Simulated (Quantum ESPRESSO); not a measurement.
# ZnSe (Stilleite) under uniaxial strain along [100], part 2 of 3

How do the gap, the valleys and the masses of ZnSe (Stilleite) change under stress along [100]? The cell was relaxed beforehand at this level; its volume lies 3.5 % over that of the starting entry.

Quantum ESPRESSO 7.5; DFT PBE, spin-orbit coupling, plane waves, PseudoDojo fully relativistic norm-conserving pseudopotentials, table fr-pbe-0.4-standard.

So far, gap (eV): step 4 (band edges, strain +0 %) 1.03; step 6 (strain -0.005) 1.03; step 8 (strain 0.005) 1.01.

### Step 10. Band edges, strain -1 %

bands.in

```
&control
  verbosity = 'high'
   calculation = 'bands'
   prefix = 'x'
   outdir = './tmp'
   pseudo_dir = './pseudo'
/
&system
  nbnd = 52
   ibrav = 0
   nat = 2
   ntyp = 2
   ecutwfc = 86.0
   occupations = 'smearing'
   smearing = 'gaussian'
   degauss = 0.001
   noncolin = .true.
   lspinorb = .true.
/
&electrons
  diago_full_acc = .true.
  diago_thr_init = 1.0d-9
   conv_thr = 1.0d-10
   mixing_beta = 0.7
   electron_maxstep = 100
/
ATOMIC_SPECIES
 Zn     65.3800  Zn.upf
 Se     78.9710  Se.upf
CELL_PARAMETERS angstrom
     0.000000000    2.876388124    2.877081683
     2.837447955    0.000000000    2.877081683
     2.837447955    2.876388124    0.000000000
ATOMIC_POSITIONS crystal
 Zn     0.000000000   0.000000000   0.000000000
 Se     0.750000000   0.750000000   0.750000000
K_POINTS crystal
 106
   0.000000000  0.000000000  0.000000000 1
   0.000000000  0.003612751  0.003612751 1
   0.003662331  0.000000000  0.003662331 1
   0.003663214  0.003663214  0.000000000 1
   0.002589659  0.002554601  0.005144260 1
  -0.002589659  0.002554601 -0.000035058 1
   0.002590284  0.005144884  0.002554601 1
  -0.002590284 -0.000035683  0.002554601 1
      [... 98 more points cut here ...]
```

Launch:

```console
OMP_NUM_THREADS=1 mpirun -n 4 pw.x -nk 4 -in bands.in > bands.out
```

The log of the run:

```text
[banner, memory and clock lines left out]
Program PWSCF v.7.5

     Atomic positions and unit cell read from directory:
     ./tmp/x.save/

     Message from routine setup:
     using ibrav=0 with symmetry is DISCOURAGED, use correct ibrav instead

     G-vector sticks info

     bravais-lattice index     =            0
     lattice parameter (alat)  =       7.6880  a.u.
     unit-cell volume          =     316.9233 (a.u.)^3
     number of atoms/cell      =            2
     number of atomic types    =            2
     number of electrons       =        36.00
[...]
19.4541  19.4547  20.8043  20.8050

          k =-0.0000 0.0000 0.0052 (  4283 PWs)   bands (ev):

  -117.2201-117.2201 -73.4561 -73.4561 -70.3921 -70.3921 -70.3905 -70.3905
[...]
19.4542  19.4547  20.8051  20.8057

     [... levels at further points cut ...]
          k = 0.0112-0.0112-0.0112 (  4275 PWs)   bands (ev):

  -117.2201-117.2201 -73.4561 -73.4561 -70.3921 -70.3921 -70.3905 -70.3905
[...]
8.0056   8.0070   8.0488   8.0510   9.1209   9.1210  13.6426  13.6472
    13.7824  13.7871  13.7923  13.7931  17.7563  17.7563  19.1941  19.1953
    19.4280  19.4296  20.8122  20.8143

     XML data file, pseudopotentials, collected wavefunctions
```

It took 1.7 min on 4 MPI ranks of Arm Neoverse V2, shared host; peak memory 0.15 GiB; 6.7 min of CPU time.

Principal masses from central differences at 0.008 and 0.03 1/Å; none where several bands meet, where no mass tensor could be fitted or where the gap at the point is too small for a parabola; 0.04 and 0.08 1/Å away from Γ, extrapolated to zero step, since the plane-wave count jumps with k; none for the valence maximum, since another band lies close below it and the curvature changes within a few kT or between the two step lengths. Band extrema:

```csv
band,point,k1,k2,k3,valleys in the zone,degeneracy,E - E_VBM (eV),direct gap there (eV),m1 (m_e),m2 (m_e),m3 (m_e),DOS mass of one valley (m_e),conductivity mass (m_e),non-parabolicity (1/eV)
conduction,Γ,0,0,0,1,2,1.022,1.022,0.0871,0.0884,0.0885,0.088,0.088,0.91
valence,Γ,0,0,0,1,2,0,1.022,-,-,-,-,-,-
```

The gap is 1.022 eV, -8 meV against the first member of the series.

### Step 11. Cell, strain +1 %

The cell differs from the one that the last finished run ended in (a 4.068 → 4.039 Å, b 4.041 → 4.066 Å, c 4.040 → 4.067 Å, α 60.5 → 59.6°, β 59.8 → 60.2°, γ 59.8 → 60.2°).

scf.in

```
&control
   calculation = 'scf'
   prefix = 'x'
   outdir = './tmp'
   pseudo_dir = './pseudo'
   tprnfor = .true.
   tstress = .true.
/
&system
   ibrav = 0
   nat = 2
   ntyp = 2
   ecutwfc = 86.0
   occupations = 'smearing'
   smearing = 'gaussian'
   degauss = 0.001
   noncolin = .true.
   lspinorb = .true.
/
&electrons
   conv_thr = 1.0d-10
   mixing_beta = 0.7
   electron_maxstep = 100
/
ATOMIC_SPECIES
 Zn     65.3800  Zn.upf
 Se     78.9710  Se.upf
CELL_PARAMETERS angstrom
     0.000000000    2.856671680    2.855884109
     2.894770135    0.000000000    2.855884109
     2.894770135    2.856671680    0.000000000
ATOMIC_POSITIONS crystal
 Zn     0.000000000   0.000000000   0.000000000
 Se     0.750000000   0.750000000   0.750000000
K_POINTS automatic
 6 6 6 0 0 0
```

Launch:

```console
OMP_NUM_THREADS=1 mpirun -n 4 pw.x -nk 4 -in scf.in > scf.out
```

The log of the run:

```text
[banner, memory and clock lines left out]
Program PWSCF v.7.5

     Message from routine setup:
     using ibrav=0 with symmetry is DISCOURAGED, use correct ibrav instead

     G-vector sticks info

     bravais-lattice index     =            0
     lattice parameter (alat)  =       7.6333  a.u.
     unit-cell volume          =     318.7437 (a.u.)^3
     number of atoms/cell      =            2
     number of atomic types    =            2
[...]
Total force =     0.000000     Total SCF correction =     0.000000

     Computing stress (Cartesian axis) and pressure

          total   stress  (Ry/bohr**3)                   (kbar)     P=       -1.64
  -0.00003386  -0.00000000  -0.00000000           -4.98       -0.00       -0.00
  -0.00000000  -0.00000017  -0.00000000           -0.00       -0.03       -0.00
  -0.00000000   0.00000000   0.00000049           -0.00        0.00        0.07

     XML data file, charge density, pseudopotentials, collected wavefunctions
[key lines of the parts left out:]
!    total energy              =    -660.56623277 Ry
the Fermi energy is     8.3446 ev
convergence has been achieved in   9 iterations
```

It took 75 s on 4 MPI ranks; peak memory 0.22 GiB; 5 min of CPU time.

With a free strain of -0.33 % and -0.36 %, built into this cell, the stress on the free axes is gone.

### Step 12. Band edges, strain +1 %

bands.in

```
&control
  verbosity = 'high'
   calculation = 'bands'
   prefix = 'x'
   outdir = './tmp'
   pseudo_dir = './pseudo'
/
&system
  nbnd = 52
   ibrav = 0
   nat = 2
   ntyp = 2
   ecutwfc = 86.0
   occupations = 'smearing'
   smearing = 'gaussian'
   degauss = 0.001
   noncolin = .true.
   lspinorb = .true.
/
&electrons
  diago_full_acc = .true.
  diago_thr_init = 1.0d-9
   conv_thr = 1.0d-10
   mixing_beta = 0.7
   electron_maxstep = 100
/
ATOMIC_SPECIES
 Zn     65.3800  Zn.upf
 Se     78.9710  Se.upf
CELL_PARAMETERS angstrom
     0.000000000    2.856671680    2.855884109
     2.894770135    0.000000000    2.855884109
     2.894770135    2.856671680    0.000000000
ATOMIC_POSITIONS crystal
 Zn     0.000000000   0.000000000   0.000000000
 Se     0.750000000   0.750000000   0.750000000
K_POINTS crystal
 106
   0.000000000  0.000000000  0.000000000 1
   0.000000000  0.003685736  0.003685736 1
   0.003637227  0.000000000  0.003637227 1
   0.003636225  0.003636225  0.000000000 1
   0.002571908  0.002606209  0.005178117 1
  -0.002571908  0.002606209  0.000034301 1
   0.002571199  0.005177408  0.002606209 1
  -0.002571199  0.000035010  0.002606209 1
      [... 98 more points cut here ...]
```

Launch:

```console
OMP_NUM_THREADS=1 mpirun -n 4 pw.x -nk 4 -in bands.in > bands.out
```

The log of the run:

```text
[banner, memory and clock lines left out]
Program PWSCF v.7.5

     Atomic positions and unit cell read from directory:
     ./tmp/x.save/

     Message from routine setup:
     using ibrav=0 with symmetry is DISCOURAGED, use correct ibrav instead

     G-vector sticks info

     bravais-lattice index     =            0
     lattice parameter (alat)  =       7.6333  a.u.
     unit-cell volume          =     318.7437 (a.u.)^3
     number of atoms/cell      =            2
     number of atomic types    =            2
     number of electrons       =        36.00
[...]
19.3588  19.3592  20.6207  20.6210

          k = 0.0000-0.0000 0.0051 (  4305 PWs)   bands (ev):

  -117.2931-117.2931 -73.5288 -73.5288 -70.4648 -70.4648 -70.4632 -70.4632
[...]
19.3587  19.3591  20.6207  20.6210

     [... levels at further points cut ...]
          k = 0.0111-0.0111-0.0111 (  4307 PWs)   bands (ev):

  -117.2931-117.2931 -73.5288 -73.5288 -70.4648 -70.4648 -70.4632 -70.4632
[...]
7.9210   7.9237   7.9639   7.9654   9.0146   9.0146  13.5594  13.5638
    13.6996  13.7023  13.7085  13.7102  17.6494  17.6494  19.0954  19.0963
    19.3350  19.3362  20.6390  20.6401

     XML data file, pseudopotentials, collected wavefunctions
```

Run time: 91 s. Hardware: 4 MPI ranks; peak memory 0.15 GiB.

Principal masses from central differences at 0.008 and 0.03 1/Å; none where several bands meet, where no mass tensor could be fitted or where the gap at the point is too small for a parabola; 0.04 and 0.08 1/Å away from Γ, extrapolated to zero step, since the plane-wave count jumps with k; none for the valence maximum, since another band lies close below it and the curvature changes within a few kT or between the two step lengths. Band extrema:

```csv
band,point,k1,k2,k3,valleys in the zone,degeneracy,E - E_VBM (eV),direct gap there (eV),m1 (m_e),m2 (m_e),m3 (m_e),DOS mass of one valley (m_e),conductivity mass (m_e),non-parabolicity (1/eV)
conduction,Γ,0,0,0,1,2,1,1,0.0863,0.0864,0.0877,0.0868,0.0868,0.93
valence,Γ,0,0,0,1,2,0,1,-,-,-,-,-,-
```

The gap is 1.000 eV, -29 meV against the first member of the series.

### Step 13. Cell, strain -2 %

The cell differs from the one that the last finished run ended in (a 4.039 → 4.083 Å, b 4.066 → 4.028 Å, c 4.067 → 4.028 Å, α 59.6 → 60.9°, β 60.2 → 59.5°, γ 60.2 → 59.5°).

scf.in: that of step 11 with these lines changed.

```diff
@@ -28,5 +28,5 @@
 CELL_PARAMETERS angstrom
-     0.000000000    2.856671680    2.855884109
-     2.894770135    0.000000000    2.855884109
-     2.894770135    2.856671680    0.000000000
+     0.000000000    2.887233875    2.887378796
+     2.808786864    0.000000000    2.887378796
+     2.808786864    2.887233875    0.000000000
 ATOMIC_POSITIONS crystal
```

Launch:

```console
OMP_NUM_THREADS=1 mpirun -n 4 pw.x -nk 4 -in scf.in > scf.out
```

The log of the run:

```text
[banner, memory and clock lines left out]
Program PWSCF v.7.5

     Message from routine setup:
     using ibrav=0 with symmetry is DISCOURAGED, use correct ibrav instead

     G-vector sticks info

     bravais-lattice index     =            0
     lattice parameter (alat)  =       7.7163  a.u.
     unit-cell volume          =     316.0320 (a.u.)^3
     number of atoms/cell      =            2
     number of atomic types    =            2
[...]
Total force =     0.000000     Total SCF correction =     0.000000

     Computing stress (Cartesian axis) and pressure

          total   stress  (Ry/bohr**3)                   (kbar)     P=        3.26
   0.00006660  -0.00000000  -0.00000000            9.80       -0.00       -0.00
  -0.00000000   0.00000001   0.00000000           -0.00        0.00        0.00
  -0.00000000  -0.00000000  -0.00000012           -0.00       -0.00       -0.02

     XML data file, charge density, pseudopotentials, collected wavefunctions
[key lines of the parts left out:]
!    total energy              =    -660.56606857 Ry
the Fermi energy is     8.4986 ev
convergence has been achieved in   9 iterations
```

Wall time 74 s (4 MPI ranks); peak memory 0.21 GiB; 4.9 min of CPU time.

With a free strain of +0.74 % and +0.74 %, built into this cell, the stress on the free axes is gone.

### Step 14. Band edges, strain -2 %

bands.in

```
&control
  verbosity = 'high'
   calculation = 'bands'
   prefix = 'x'
   outdir = './tmp'
   pseudo_dir = './pseudo'
/
&system
  nbnd = 52
   ibrav = 0
   nat = 2
   ntyp = 2
   ecutwfc = 86.0
   occupations = 'smearing'
   smearing = 'gaussian'
   degauss = 0.001
   noncolin = .true.
   lspinorb = .true.
/
&electrons
  diago_full_acc = .true.
  diago_thr_init = 1.0d-9
   conv_thr = 1.0d-10
   mixing_beta = 0.7
   electron_maxstep = 100
/
ATOMIC_SPECIES
 Zn     65.3800  Zn.upf
 Se     78.9710  Se.upf
CELL_PARAMETERS angstrom
     0.000000000    2.887233875    2.887378796
     2.808786864    0.000000000    2.887378796
     2.808786864    2.887233875    0.000000000
ATOMIC_POSITIONS crystal
 Zn     0.000000000   0.000000000   0.000000000
 Se     0.750000000   0.750000000   0.750000000
K_POINTS crystal
 106
   0.000000000  0.000000000  0.000000000 1
   0.000000000  0.003576259  0.003576259 1
   0.003676140  0.000000000  0.003676140 1
   0.003676325  0.003676325  0.000000000 1
   0.002599424  0.002528797  0.005128220 1
  -0.002599424  0.002528797 -0.000070627 1
   0.002599554  0.005128351  0.002528797 1
  -0.002599554 -0.000070758  0.002528797 1
      [... 98 more points cut here ...]
```

Launch:

```console
OMP_NUM_THREADS=1 mpirun -n 4 pw.x -nk 4 -in bands.in > bands.out
```

The log of the run:

```text
[banner, memory and clock lines left out]
Program PWSCF v.7.5

     Atomic positions and unit cell read from directory:
     ./tmp/x.save/

     Message from routine setup:
     using ibrav=0 with symmetry is DISCOURAGED, use correct ibrav instead

     G-vector sticks info

     bravais-lattice index     =            0
     lattice parameter (alat)  =       7.7163  a.u.
     unit-cell volume          =     316.0320 (a.u.)^3
     number of atoms/cell      =            2
     number of atomic types    =            2
     number of electrons       =        36.00
[...]
19.6038  19.6045  20.7530  20.7537

          k = 0.0000 0.0000 0.0052 (  4263 PWs)   bands (ev):

  -117.1845-117.1845 -73.4206 -73.4206 -70.3574 -70.3574 -70.3542 -70.3542
[...]
19.6038  19.6045  20.7532  20.7539

     [... levels at further points cut ...]
          k = 0.0113-0.0113-0.0113 (  4261 PWs)   bands (ev):

  -117.1845-117.1845 -73.4206 -73.4206 -70.3574 -70.3574 -70.3542 -70.3542
[...]
8.0337   8.0355   8.1053   8.1094   9.1708   9.1710  13.6846  13.6940
    13.8232  13.8321  13.8393  13.8400  17.8085  17.8086  19.1223  19.1235
    19.5756  19.5775  20.7668  20.7693

     XML data file, pseudopotentials, collected wavefunctions
```

Run time: 93 s. Hardware: 4 MPI ranks; peak memory 0.15 GiB; 6.2 min of CPU time.

Principal masses from central differences at 0.008 and 0.03 1/Å; none where several bands meet, where no mass tensor could be fitted or where the gap at the point is too small for a parabola; 0.04 and 0.08 1/Å away from Γ, extrapolated to zero step, since the plane-wave count jumps with k; none for the valence maximum, since another band lies close below it and the curvature changes within a few kT or between the two step lengths. Band extrema:

```csv
band,point,k1,k2,k3,valleys in the zone,degeneracy,E - E_VBM (eV),direct gap there (eV),m1 (m_e),m2 (m_e),m3 (m_e),DOS mass of one valley (m_e),conductivity mass (m_e),non-parabolicity (1/eV)
conduction,Γ,0,0,0,1,2,1.012,1.012,0.0866,0.0893,0.0893,0.0884,0.0884,0.9
valence,Γ,0,0,0,1,2,0,1.012,-,-,-,-,-,-
```

The gap is 1.012 eV, -18 meV against the first member of the series.

### Step 15. Cell, strain +2 %

The cell differs from the one that the last finished run ended in (a 4.083 → 4.026 Å, b 4.028 → 4.080 Å, c 4.028 → 4.081 Å, α 60.9 → 59.1°, β 59.5 → 60.4°, γ 59.5 → 60.5°).

scf.in: that of step 13 with these lines changed.

```diff
@@ -28,5 +28,5 @@
 CELL_PARAMETERS angstrom
-     0.000000000    2.887233875    2.887378796
-     2.808786864    0.000000000    2.887378796
-     2.808786864    2.887233875    0.000000000
+     0.000000000    2.846915895    2.846077755
+     2.923431226    0.000000000    2.846077755
+     2.923431226    2.846915895    0.000000000
 ATOMIC_POSITIONS crystal
```

Launch:

```console
OMP_NUM_THREADS=1 mpirun -n 4 pw.x -nk 4 -in scf.in > scf.out
```

The log of the run:

```text
[banner, memory and clock lines left out]
Program PWSCF v.7.5

     Message from routine setup:
     using ibrav=0 with symmetry is DISCOURAGED, use correct ibrav instead

     G-vector sticks info

     bravais-lattice index     =            0
     lattice parameter (alat)  =       7.6072  a.u.
     unit-cell volume          =     319.6987 (a.u.)^3
     number of atoms/cell      =            2
     number of atomic types    =            2
[...]
Total force =     0.000000     Total SCF correction =     0.000000

     Computing stress (Cartesian axis) and pressure

          total   stress  (Ry/bohr**3)                   (kbar)     P=       -3.33
  -0.00006840  -0.00000000   0.00000000          -10.06       -0.00        0.00
   0.00000000  -0.00000011   0.00000000            0.00       -0.02        0.00
   0.00000000   0.00000000   0.00000057            0.00        0.00        0.08

     XML data file, charge density, pseudopotentials, collected wavefunctions
[key lines of the parts left out:]
!    total energy              =    -660.56607203 Ry
the Fermi energy is     8.2618 ev
convergence has been achieved in   9 iterations
```

Elapsed: 75 s, on 4 MPI ranks; peak memory 0.22 GiB.

With a free strain of -0.67 % and -0.70 %, built into this cell, the stress on the free axes is gone.

### Step 16. Band edges, strain +2 %

bands.in

```
&control
  verbosity = 'high'
   calculation = 'bands'
   prefix = 'x'
   outdir = './tmp'
   pseudo_dir = './pseudo'
/
&system
  nbnd = 52
   ibrav = 0
   nat = 2
   ntyp = 2
   ecutwfc = 86.0
   occupations = 'smearing'
   smearing = 'gaussian'
   degauss = 0.001
   noncolin = .true.
   lspinorb = .true.
/
&electrons
  diago_full_acc = .true.
  diago_thr_init = 1.0d-9
   conv_thr = 1.0d-10
   mixing_beta = 0.7
   electron_maxstep = 100
/
ATOMIC_SPECIES
 Zn     65.3800  Zn.upf
 Se     78.9710  Se.upf
CELL_PARAMETERS angstrom
     0.000000000    2.846915895    2.846077755
     2.923431226    0.000000000    2.846077755
     2.923431226    2.846915895    0.000000000
ATOMIC_POSITIONS crystal
 Zn     0.000000000   0.000000000   0.000000000
 Se     0.750000000   0.750000000   0.750000000
K_POINTS crystal
 106
   0.000000000  0.000000000  0.000000000 1
   0.000000000  0.003722228  0.003722228 1
   0.003624806  0.000000000  0.003624806 1
   0.003623739  0.003623739  0.000000000 1
   0.002563125  0.002632013  0.005195138 1
  -0.002563125  0.002632013  0.000068888 1
   0.002562370  0.005194383  0.002632013 1
  -0.002562370  0.000069643  0.002632013 1
      [... 98 more points cut here ...]
```

Launch:

```console
OMP_NUM_THREADS=1 mpirun -n 4 pw.x -nk 4 -in bands.in > bands.out
```

The log of the run:

```text
[banner, memory and clock lines left out]
Program PWSCF v.7.5

     Atomic positions and unit cell read from directory:
     ./tmp/x.save/

     Message from routine setup:
     using ibrav=0 with symmetry is DISCOURAGED, use correct ibrav instead

     G-vector sticks info

     bravais-lattice index     =            0
     lattice parameter (alat)  =       7.6072  a.u.
     unit-cell volume          =     319.6987 (a.u.)^3
     number of atoms/cell      =            2
     number of atomic types    =            2
     number of electrons       =        36.00
[...]
19.4269  19.4273  20.3826  20.3829

          k = 0.0000 0.0000 0.0051 (  4337 PWs)   bands (ev):

  -117.3316-117.3316 -73.5671 -73.5671 -70.5038 -70.5038 -70.5007 -70.5007
[...]
19.4269  19.4273  20.3826  20.3829

     [... levels at further points cut ...]
          k = 0.0111-0.0111-0.0111 (  4341 PWs)   bands (ev):

  -117.3316-117.3316 -73.5671 -73.5671 -70.5038 -70.5038 -70.5007 -70.5007
[...]
7.8652   7.8704   7.9341   7.9355   8.9567   8.9568  13.5170  13.5257
    13.6566  13.6603  13.6694  13.6739  17.5923  17.5923  18.9167  18.9174
    19.4023  19.4035  20.4050  20.4061

     XML data file, pseudopotentials, collected wavefunctions
```

It took 90 s on 4 MPI ranks; peak memory 0.15 GiB; 6 min of CPU time.

Principal masses from central differences at 0.008 and 0.03 1/Å; none where several bands meet, where no mass tensor could be fitted or where the gap at the point is too small for a parabola; 0.04 and 0.08 1/Å away from Γ, extrapolated to zero step, since the plane-wave count jumps with k; none for the valence maximum, since another band lies close below it and the curvature changes within a few kT or between the two step lengths. Band extrema:

```csv
band,point,k1,k2,k3,valleys in the zone,degeneracy,E - E_VBM (eV),direct gap there (eV),m1 (m_e),m2 (m_e),m3 (m_e),DOS mass of one valley (m_e),conductivity mass (m_e),non-parabolicity (1/eV)
conduction,Γ,0,0,0,1,2,0.9696,0.9696,0.085,0.085,0.0879,0.086,0.086,0.94
valence,Γ,0,0,0,1,2,0,0.9696,-,-,-,-,-,-
```

The gap is 0.970 eV, -60 meV against the first member of the series.

[end of part 2 of 3]

[Launcher and loader lines and one remark on files are left out of these logs.]

[Logs are printed without paths, hosts, clocks, repeated set-up lines and the standing remarks that a program may print on its own settings, such as how far it seeks lower states.]

[Hosts, paths, dates, database ids (printed as entryN), source tags and the programs' standing remarks are cut or masked in the printed files.]
